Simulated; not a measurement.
## Al_Si (+1) in a 108-atom cell of SiC (P6_3mc)

Aim: the structure, spin and electronic states of Al_Si in SiC (P6_3mc) with charge +1. The model is a cell of 108 host atoms with 1 Si taken out and 1 Al put in.

Program: an electronic-structure code. Level of theory: plane-wave PAW DFT, r2SCAN; relaxation and single points of a defect supercell at fixed charge in a uniform background. Results are calculated unless marked as measured.

## Step 1: Starting point

The cell holds 108 atoms: 53 Si, 54 C and 1 Al. Its edges and angles: a = 9.236 Å, b = 9.236 Å, c = 15.108 Å, α = 90.0°, β = 90.0°, γ = 120.0°. It derives from SiC (space group P6_3mc). Nearest the centre at fractional (0.667, 0.667, 0.500): Al101 at 0.00 Å, C71 at 1.89 Å, C107 at 1.89 Å, C59 at 1.89 Å, C104 at 1.89 Å, Si77 at 3.08 Å, Si53 at 3.08 Å, Si5 at 3.08 Å. The cell carries charge +1.

The host's dielectric constants go in as inputs: (7.09, 7.09, 7.35) for the electrons alone, (10.43, 10.43, 10.95) with the ions, computed on the host (DFPT, PBEsol, on the r2SCAN cell), and a cell off the functional's own equilibrium shifts the ionic part.

The cell's shortest repeat is 9.2 Å.

## Step 2: Relaxation, r2SCAN

Each atom starts 0.05 Å or so off its site in a random direction: a symmetric start keeps its symmetry, and would miss off-centre moves and Jahn–Teller distortions. Forces are taken at one point at (¼, ¼, ¼). The cell holds 1 electron fewer than the neutral one, with a uniform background that keeps it neutral on the whole.

qp1.relax/input.yaml reads:

```yaml
crystal:
  lattice:
    - [3.07866498, 0.0, 0.0]
    - [-1.53933249, 2.66620208, 0.0]
    - [0.0, 0.0, 15.1078644]
  atoms:
    - { symbol: Si, position: [0.33333333, 0.66666667, 0.8329854] }
    - { symbol: Si, position: [0.66666667, 0.33333333, 0.3329854] }
    - { symbol: Si, position: [0.66666667, 0.33333333, 0.66650102] }
    - { symbol: Si, position: [0.33333333, 0.66666667, 0.16650102] }
    - { symbol: Si, position: [0.0, 0.0, 0.49972248] }
    - { symbol: Si, position: [0.0, 0.0, 0.99972248] }
    - { symbol: C, position: [0.0, 0.0, 0.87436694] }
    - { symbol: C, position: [0.0, 0.0, 0.37436694] }
    - { symbol: C, position: [0.33333333, 0.66666667, 0.70799668] }
    - { symbol: C, position: [0.66666667, 0.33333333, 0.20799668] }
    - { symbol: C, position: [0.66666667, 0.33333333, 0.54152848] }
    - { symbol: C, position: [0.33333333, 0.66666667, 0.04152848] }
  supercell: [3, 3, 1]
  defects: [{ substitution: { at: 100, symbol: Al } }]
total_charge: 1
basis:
  ecutwfc: 500
  xc_grid: 2
hamiltonian:
  xc: r2scan
  pseudopotentials: { kind: paw, paw: { folder: soft_1 } }
kpoints:
  mp_grid: { grid: [1, 1, 1], shift: [0.25, 0.25, 0.25] }
scf:
  occupations: { method: fixed }
  max_iter: 100
output:
  forces: true
  charged_corrections:
    epsilon: [7.09, 7.09, 7.35]
    static_epsilon: [10.43, 10.43, 10.95]
relax:
  f_tol: 0.02
  max_steps: 80
  random_displacement: { amplitude: 0.05, seed: 4909 }
checkpoint:
  write: "../qp1.relax.run"
  compress: false
  write_wavefunctions: true
  write_every: 100000
```

On the command line:

```console
$ dft run input.yaml --threads 4 --pin off --max-ram 15073MiB --backend cpu --events-out ev --progress --plain --runs-dir out
```

Numbers of over 12 decimals in the logs are rounded to 6 here.

What it wrote:

```text
[... repeated set-up lines and file paths are left out, and long positions are rounded to six places ...]
Engine: dft, aarch64-unknown-linux-gnu
Pseudopotentials: kind: paw
Pseudopotential: Si, paw, valence charge 4, recommended cutoff 500 eV (meta_gga), soft_1/Si.paw
Pseudopotential: C, paw, valence charge 4, recommended cutoff 500 eV (meta_gga), soft_1/C.paw
Pseudopotential: Al, paw, valence charge 3, recommended cutoff 500 eV (meta_gga), soft_1/Al.paw
Functional definition: r2SCAN
  parameter k0 = 0.174
  parameter k1 = 0.065
  parameter a1 = 4.9479
  exchange = r2scan_x(k0 = k0, k1 = k1, a1 = a1)
  correlation = r2scan_c
Crystal: 108 atoms, lattice volume = 1116.095 Å³
Basis set: ecut = 500 eV, 28399 PW (Γ), exchange–correlation on 144×144×240 points (8 copies of the dense FFT grid, shifted against one another)
Bands: 323, of which v1, the nominal top of the filled ones, is band 215 counted from 1 (214 counted from 0)
Symmetry: 1 space group operations
k-points: 1
Non-local potential: Si, projectors of the file, l = 0: 2, l = 1: 2, l = 2: 1
Non-local potential: C, projectors of the file, l = 0: 2, l = 1: 2, l = 2: 1
Non-local potential: Al, projectors of the file, l = 0: 2, l = 1: 2, l = 2: 1
PAW form: soft (Blöchl's): semilocal exchange-correlation on the pseudo side does not see the compensation charge
PAW frozen core: Si, regenerated for the run's functional (the file was generated under x = pbe(κ = 0.804, μ = 0.219515), c = pbe(β = 0.066725))
PAW frozen core: C, regenerated for the run's functional (the file was generated under x = pbe(κ = 0.804, μ = 0.219515), c = pbe(β = 0.066725))
PAW frozen core: Al, regenerated for the run's functional (the file was generated under x = pbe(κ = 0.804, μ = 0.219515), c = pbe(β = 0.066725))
PAW one-centre angular grid: Si, 302 points (default); XC on 160 Gauss nodes
PAW one-centre angular grid: C, 302 points (default); XC on 219 of its mesh's 2255 points in the sphere
PAW one-centre angular grid: Al, 302 points (default); XC on 160 Gauss nodes
Initial density: superposition of atomic densities (chi_scale 0.1, normalization cell, long waves kept (reshape's long-wave potential 0.05 eV rms))
Initial wavefunctions: pseudopotential atomic-orbital guess
Functional: x = r2scan, c = r2scan; τ floored in thin density (d = 2e-4 eV/Å³)
SCF iter   1: F=—  HF=-48100.035560 eV  |F-HF|=—  |Δ(HF+E_count)|=         —  Δρ=1.33e-1  dr2=2.45e2  dr2_τ=2.73e1  ethr=3.10e-3  ⟨swp⟩=5.0  Hψ=1106  notcnv=0  defer=105
preconditioner: auto → Resta (q_TF=auto, 2.327 Å⁻¹)  ε∞=3.9  [insulator: Δε(μ)=0.086 eV  Ē_g=13.632 eV  n_scr=244 (ndim 8)  ℏωp=23.0 eV  f_vac=0.000  ε∞_Penn≈3.9]
SCF iter   2: F=—  HF=-48038.897894 eV  |F-HF|=—  |Δ(HF+E_count)|=    6.11e1  Δρ=4.89e-2  dr2=2.56e1  dr2_τ=2.80e0  ethr=3.10e-3  ⟨swp⟩=3.0  Hψ=675  notcnv=0  defer=103
SCF iter   3: F=—  HF=-48040.517192 eV  |F-HF|=—  |Δ(HF+E_count)|=    1.62e0  Δρ=1.97e-2  dr2=4.61e0  dr2_τ=1.49e-1  ethr=3.10e-3  ⟨swp⟩=3.0  Hψ=430  notcnv=0  defer=105
SCF iter   4: F=—  HF=-48041.292782 eV  |F-HF|=—  |Δ(HF+E_count)|=   7.76e-1  Δρ=1.06e-2  dr2=5.15e0  dr2_τ=1.21e-1  ethr=1.07e-3  ⟨swp⟩=4.0  Hψ=397  notcnv=0  defer=106
SCF iter   5: F=—  HF=-48040.868683 eV  |F-HF|=—  |Δ(HF+E_count)|=   4.24e-1  Δρ=3.68e-3  dr2=3.26e-1  dr2_τ=1.34e-2  ethr=1.07e-3  ⟨swp⟩=2.0  Hψ=334  notcnv=0  defer=105
SCF iter   6: F=—  HF=-48040.828528 eV  |F-HF|=—  |Δ(HF+E_count)|=   4.02e-2  Δρ=1.83e-3  dr2=4.11e-2  dr2_τ=8.61e-4  ethr=7.58e-5  ⟨swp⟩=4.0  Hψ=406  notcnv=0  defer=106
SCF iter   7: F=—  HF=-48040.825764 eV  |F-HF|=—  |Δ(HF+E_count)|=   2.76e-3  Δρ=8.42e-4  dr2=2.19e-2  dr2_τ=6.35e-4  ethr=9.57e-6  ⟨swp⟩=3.0  Hψ=389  notcnv=0  defer=106
SCF iter   8: F=—  HF=-48040.824497 eV  |F-HF|=—  |Δ(HF+E_count)|=   1.27e-3  Δρ=2.89e-4  dr2=2.22e-3  dr2_τ=1.01e-4  ethr=5.09e-6  ⟨swp⟩=2.0  Hψ=295  notcnv=0  defer=106
SCF iter   9: F=—  HF=-48040.824010 eV  |F-HF|=—  |Δ(HF+E_count)|=   4.87e-4  Δρ=1.23e-4  dr2=2.77e-4  dr2_τ=1.28e-5  ethr=5.15e-7  ⟨swp⟩=3.0  Hψ=525  notcnv=0  defer=106
SCF iter  10: F=—  HF=-48040.823981 eV  |F-HF|=—  |Δ(HF+E_count)|=   2.88e-5  Δρ=4.54e-5  dr2=2.73e-5  dr2_τ=1.73e-6  ethr=6.43e-8  ⟨swp⟩=2.0  Hψ=385  notcnv=0  defer=106
SCF iter  11: F=-48040.823979 eV  HF=-48040.823981 eV  |F-HF|=1.87e-6  |Δ(HF+E_count)|=   8.64e-8  Δρ=1.22e-5  dr2=2.88e-6  dr2_τ=2.25e-7  ethr=2.33e-9  ⟨swp⟩=4.0  Hψ=939  notcnv=0
SCF 1 converged in 11 iterations: F = -48040.823979 eV  dr2 = 2.88e-6
  greatest PAW one-centre occupation: 0.674 electrons in one spin orbital (limit 2), on the C atom at site 70 (counted from 0), in its partial waves of l = 0
relax step   1: F+E_penalty+E_count = -48040.82397946 eV  Δ(F+E_penalty+E_count) = +0.000e0 eV  max|allowed force component| = 2.948e0 eV/Å  Δτ_max = 0.0000 Å  (11 SCF iters, dr2 threshold 1.00e-5 eV, accepted)
[... the SCF cycles and remarks between the steps are left out from here to the last step ...]
relax step   2: F+E_penalty+E_count = -48043.77406120 eV  Δ(F+E_penalty+E_count) = -2.950e0 eV  max|allowed force component| = 1.463e0 eV/Å  Δτ_max = 0.0983 Å  (7 SCF iters, dr2 threshold 1.00e-4 eV, accepted)
relax step   3: F+E_penalty+E_count = -48044.81953973 eV  Δ(F+E_penalty+E_count) = -1.045e0 eV  max|allowed force component| = 2.311e-1 eV/Å  Δτ_max = 0.0595 Å  (7 SCF iters, dr2 threshold 1.00e-4 eV, accepted)
relax step   4: F+E_penalty+E_count = -48044.82458328 eV  Δ(F+E_penalty+E_count) = -5.044e-3 eV  max|allowed force component| = 1.456e-1 eV/Å  Δτ_max = 0.0176 Å  (6 SCF iters, dr2 threshold 3.34e-6 eV, accepted)
relax step   5: F+E_penalty+E_count = -48044.82784852 eV  Δ(F+E_penalty+E_count) = -3.265e-3 eV  max|allowed force component| = 2.040e-2 eV/Å  Δτ_max = 0.0099 Å  (7 SCF iters, dr2 threshold 1.32e-6 eV, accepted)
SCF iter   1: F=—  HF=-48044.828510 eV  |F-HF|=—  |Δ(HF+E_count)|=         —  Δρ=1.18e-4  dr2=2.44e-4  dr2_τ=8.78e-5  ethr=2.92e-7  ⟨swp⟩=4.0  Hψ=600  notcnv=0  defer=106
SCF iter   2: F=—  HF=-48044.828499 eV  |F-HF|=—  |Δ(HF+E_count)|=   1.08e-5  Δρ=6.82e-5  dr2=1.86e-4  dr2_τ=5.43e-6  ethr=5.67e-8  ⟨swp⟩=3.0  Hψ=494  notcnv=0  defer=103
SCF iter   3: F=—  HF=-48044.828431 eV  |F-HF|=—  |Δ(HF+E_count)|=   6.81e-5  Δρ=4.99e-5  dr2=7.47e-5  dr2_τ=1.72e-6  ethr=4.32e-8  ⟨swp⟩=2.0  Hψ=255  notcnv=0  defer=102
SCF iter   4: F=—  HF=-48044.828041 eV  |F-HF|=—  |Δ(HF+E_count)|=   3.90e-4  Δρ=2.14e-5  dr2=1.05e-5  dr2_τ=1.55e-7  ethr=1.74e-8  ⟨swp⟩=1.0  Hψ=221  notcnv=0  defer=102
SCF iter   5: F=—  HF=-48044.828040 eV  |F-HF|=—  |Δ(HF+E_count)|=   6.11e-7  Δρ=6.08e-6  dr2=4.79e-7  dr2_τ=2.13e-8  ethr=2.44e-9  ⟨swp⟩=3.0  Hψ=402  notcnv=0  defer=102
SCF iter   6: F=-48044.828040 eV  HF=-48044.828040 eV  |F-HF|=1.14e-8  |Δ(HF+E_count)|=   5.62e-8  Δρ=2.20e-6  dr2=3.94e-8  dr2_τ=1.90e-9  ethr=2.33e-11  ⟨swp⟩=3.0  Hψ=972  notcnv=0
SCF 6 converged in 6 iterations: F = -48044.828040 eV  dr2 = 3.94e-8
relax step   6: F+E_penalty+E_count = -48044.82804032 eV  Δ(F+E_penalty+E_count) = -1.918e-4 eV  max|allowed force component| = 9.374e-3 eV/Å  Δτ_max = 0.0012 Å  (6 SCF iters, accepted)
NSCF: frozen V_eff on 1 k-points
the band table was solved once a step of the walk had ended and its energy, with any forces and stress, was formed, with the checks that follow a solve (1722 applications of the Hamiltonian). They found nothing against the state; [...]
iter 1 solved again at ethr=9.17e-12 eV; its pass at ethr=3.10e-3 eV (dr2=3.94e-8 eV) is discarded
SCF iter   1: F=—  HF=-48044.828040 eV  |F-HF|=—  |Δ(HF+E_count)|=         —  Δρ=2.20e-6  dr2=3.94e-8  dr2_τ=1.89e-9  ethr=9.17e-12  ⟨swp⟩=1.0  Hψ=898  notcnv=0
SCF iter   2: F=-48044.828040 eV  HF=-48044.828040 eV  |F-HF|=5.93e-9  |Δ(HF+E_count)|=   9.99e-9  Δρ=1.33e-6  dr2=1.42e-8  dr2_τ=2.83e-10  ethr=9.16e-12  ⟨swp⟩=3.0  Hψ=665  notcnv=0
SCF 7 converged in 2 iterations: F = -48044.828040 eV  dr2 = 1.42e-8
NSCF: frozen V_eff on 1 k-points
the band table was solved once a step of the walk had ended and its energy, with any forces and stress, was formed, with the checks that follow a solve (1047 applications of the Hamiltonian). They found nothing against the state; [...]
SCF converged after 2 iterations
Free energy (F): -48044.828040 eV
Harris-Foulkes:  -48044.828040 eV  (|F-HF|=5.93e-9)
Internal energy: -48044.828040 eV  (E = F + TS)
E sigma→0 (E₀):  -48044.828040 eV
Fermi energy:    9.046429 eV
--- Per-component energies (eV) ---
  E_band       = 1346.378524
  E_kinetic    = 7170.505659
  E_local      = -5144.960865  (includes V_loc(G=0)·N_el)
  E_nonlocal   = 2368.003930
  E_hartree    = 1744.934035
  E_xc         = -5448.634507
  E_vxc        = -6326.103725  (∫ρ·V_xc dr)
  E_paw        = -33430.137178  (= ΣΔE_a)
  E_vpaw       = -505.401911  (= ΣTr[D̂ρ^β])
  E_aug_tail   = 0.000787  (compensation charges beyond the density's cutoff)
  E_vtau       = 294.466677  (kinetic-family band-sum trace: ∫τ·v_τ [+ j·A + Jᵃ·Aᵃ] dr)
  E_ewald      = -15299.091049
  E_core_change = -5.448852  (= ΣΔE_core)
  E_smearing   = -0.000000  (= −TS)
  E_closure    = 0.000000  (closes the sum)
  E_deformation_potential = 18.079271  (in the stress; not in F)
  Σ components = -48044.828040   (vs F -48044.828040, Δ=0.00e0)
--- Forces (eV/Å), atoms counted from 1 ---
  atom   1  Si     0.00062832    -0.00036604     0.00110898
  atom   2  Si     0.00083533     0.00164572    -0.00241914
  [... 2 atoms left out ...]
  atom   5  Si     0.00220843    -0.00205484    -0.00238634
  [... 47 atoms left out ...]
  atom  53  Si     0.00398951     0.00122806    -0.00169137
  [... 5 atoms left out ...]
  atom  59  C     -0.00263989    -0.00211908     0.00533521
  [... 5 atoms left out ...]
  atom  65  Si    -0.00240981    -0.00366129    -0.00580599
  [... 5 atoms left out ...]
  atom  71  C      0.00062809     0.00211855     0.00705422
  [... 5 atoms left out ...]
  atom  77  Si     0.00184898     0.00085468    -0.00555734
  [... 11 atoms left out ...]
  atom  89  Si     0.00234945     0.00194433    -0.00424753
  [... 11 atoms left out ...]
  atom 101  Al    -0.00030447    -0.00094323    -0.00997619
  [... 2 atoms left out ...]
  atom 104  C      0.00231216     0.00165158     0.00853409
  [... 2 atoms left out ...]
  atom 107  C      0.00085946     0.00401304     0.00468216
  [... 1 atom left out ...]
  max |Σ_I F_I| component: 6.24e-2 eV/Å
--- Charged-cell corrections in eV (Makov–Payne, q = +1.000 e, ε = [10.430, 10.430, 10.950]) ---
  F (periodic)     = -48044.828040  (uncorrected; the corrections below are reported, never added to it)
  E_corr1          = +0.166523  (monopole, q²α_M/2ε̄L, of the cell on which ε is isotropic)
  F Makov-Payne    = -48044.661518  (F + E_corr1; no measured alignment; for a localised charge, not one spread in a band: unchecked)
  no potential alignment in this run, which stands beside a crystal: run the host's input off dft write-host-input, and read the two finished runs by dft place-levels (neither reads a slab, a wire or a sheet, whose cell leaves a vacuum)
--- Band table (eV) ---
  k-point 0: bands = ["-6.4584", "-6.1727", "-5.9933", "-5.9447", [... 315 left out ...] "18.0970", "18.1206", "18.1429", "18.1607"]
--- Relaxed structure (6 steps of the walk, 6 accepted, 0 SCFs on fresh bases) ---
  F+E_penalty+E_count = -48044.82804032 eV   max|allowed force component| = 9.374e-3 eV/Å
  atoms:
    - { symbol: Si, position: [0.112246, 0.220973, 0.832862] }
    - { symbol: Si, position: [0.221239, 0.113263, 0.332834] }
    [... 2 atoms left out ...]
    - { symbol: Si, position: [-0.000436, 0.000148, 0.499857] }
    [... 47 atoms left out ...]
    - { symbol: Si, position: [0.333458, 0.333779, 0.500012] }
    [... 5 atoms left out ...]
    - { symbol: C, position: [0.549458, 0.437322, 0.543174] }
    [... 5 atoms left out ...]
    - { symbol: Si, position: [0.332060, 0.667528, 0.499240] }
    [... 5 atoms left out ...]
    - { symbol: C, position: [0.548379, 0.785131, 0.542968] }
    [... 5 atoms left out ...]
    - { symbol: Si, position: [0.665051, 0.001265, 0.499394] }
    [... 11 atoms left out ...]
    - { symbol: Si, position: [0.664221, 0.334361, 0.500002] }
    [... 11 atoms left out ...]
    - { symbol: Al, position: [0.666106, 0.666606, 0.499192] }
    [... 2 atoms left out ...]
    - { symbol: C, position: [0.665245, 0.669860, 0.367665] }
    [... 2 atoms left out ...]
    - { symbol: C, position: [0.897115, 0.784337, 0.543226] }
    [... 1 atom left out ...]
```

Wall time 3.6 min (4 threads of Arm Neoverse V1, shared host); peak memory 3 GiB.

The steps of the relaxation:

```tsv
step	energy less that of the first step (eV)	largest force component (eV/Å)
1	0.0000	2.9484
2	-2.9501	1.4632
3	-3.9956	0.2311
4	-4.0006	0.1456
5	-4.0039	0.0204
6	-4.0041	0.0094
```

The atoms that moved most (Å, from the sites as typed, ahead of the random displacement, the mean shift of all atoms taken out):

```tsv
atom	dx	dy	dz	length
C71	-0.098	0.056	0.025	0.115
C104	-0.025	0.023	-0.098	0.104
C107	0.048	0.050	0.029	0.075
C59	-0.021	-0.059	0.028	0.069
C92	-0.023	0.018	0.000	0.029
C80	-0.022	0.018	-0.004	0.029
C43	0.023	-0.015	0.008	0.029
C32	-0.021	0.018	-0.002	0.028
```

The largest force component ends at 0.0094 eV/Å, within the tolerance of 0.02 eV/Å. The energy fell by 4.00 eV, counted from the randomly displaced start.

Neighbours of Al101 at the end:

```tsv
atom	distance (Å)
C59	1.951
C107	1.964
C104	1.987
C71	2.002
Si89	3.060
Si29	3.062
Si50	3.071
Si53	3.073
Si63	3.076
Si5	3.080
Si98	3.080
Si65	3.090
Si51	3.093
Si77	3.096
Si99	3.097
Si62	3.099
```

[end of part 1 of 2]

[Logs are printed without paths, hosts, clocks, repeated set-up lines and the standing remarks that a program may print on its own settings, such as how far it seeks lower states.]

[Hosts, paths, dates, database ids (printed as entryN), source tags and the programs' standing remarks are cut or masked in the printed files.]

[A defect's name tells the site on which it was built; relaxed atoms can leave that site.]

[For some hosts the program warned that the k-mesh of the response run may be too coarse for force constants and the static dielectric constant; such warnings are not shown here.]
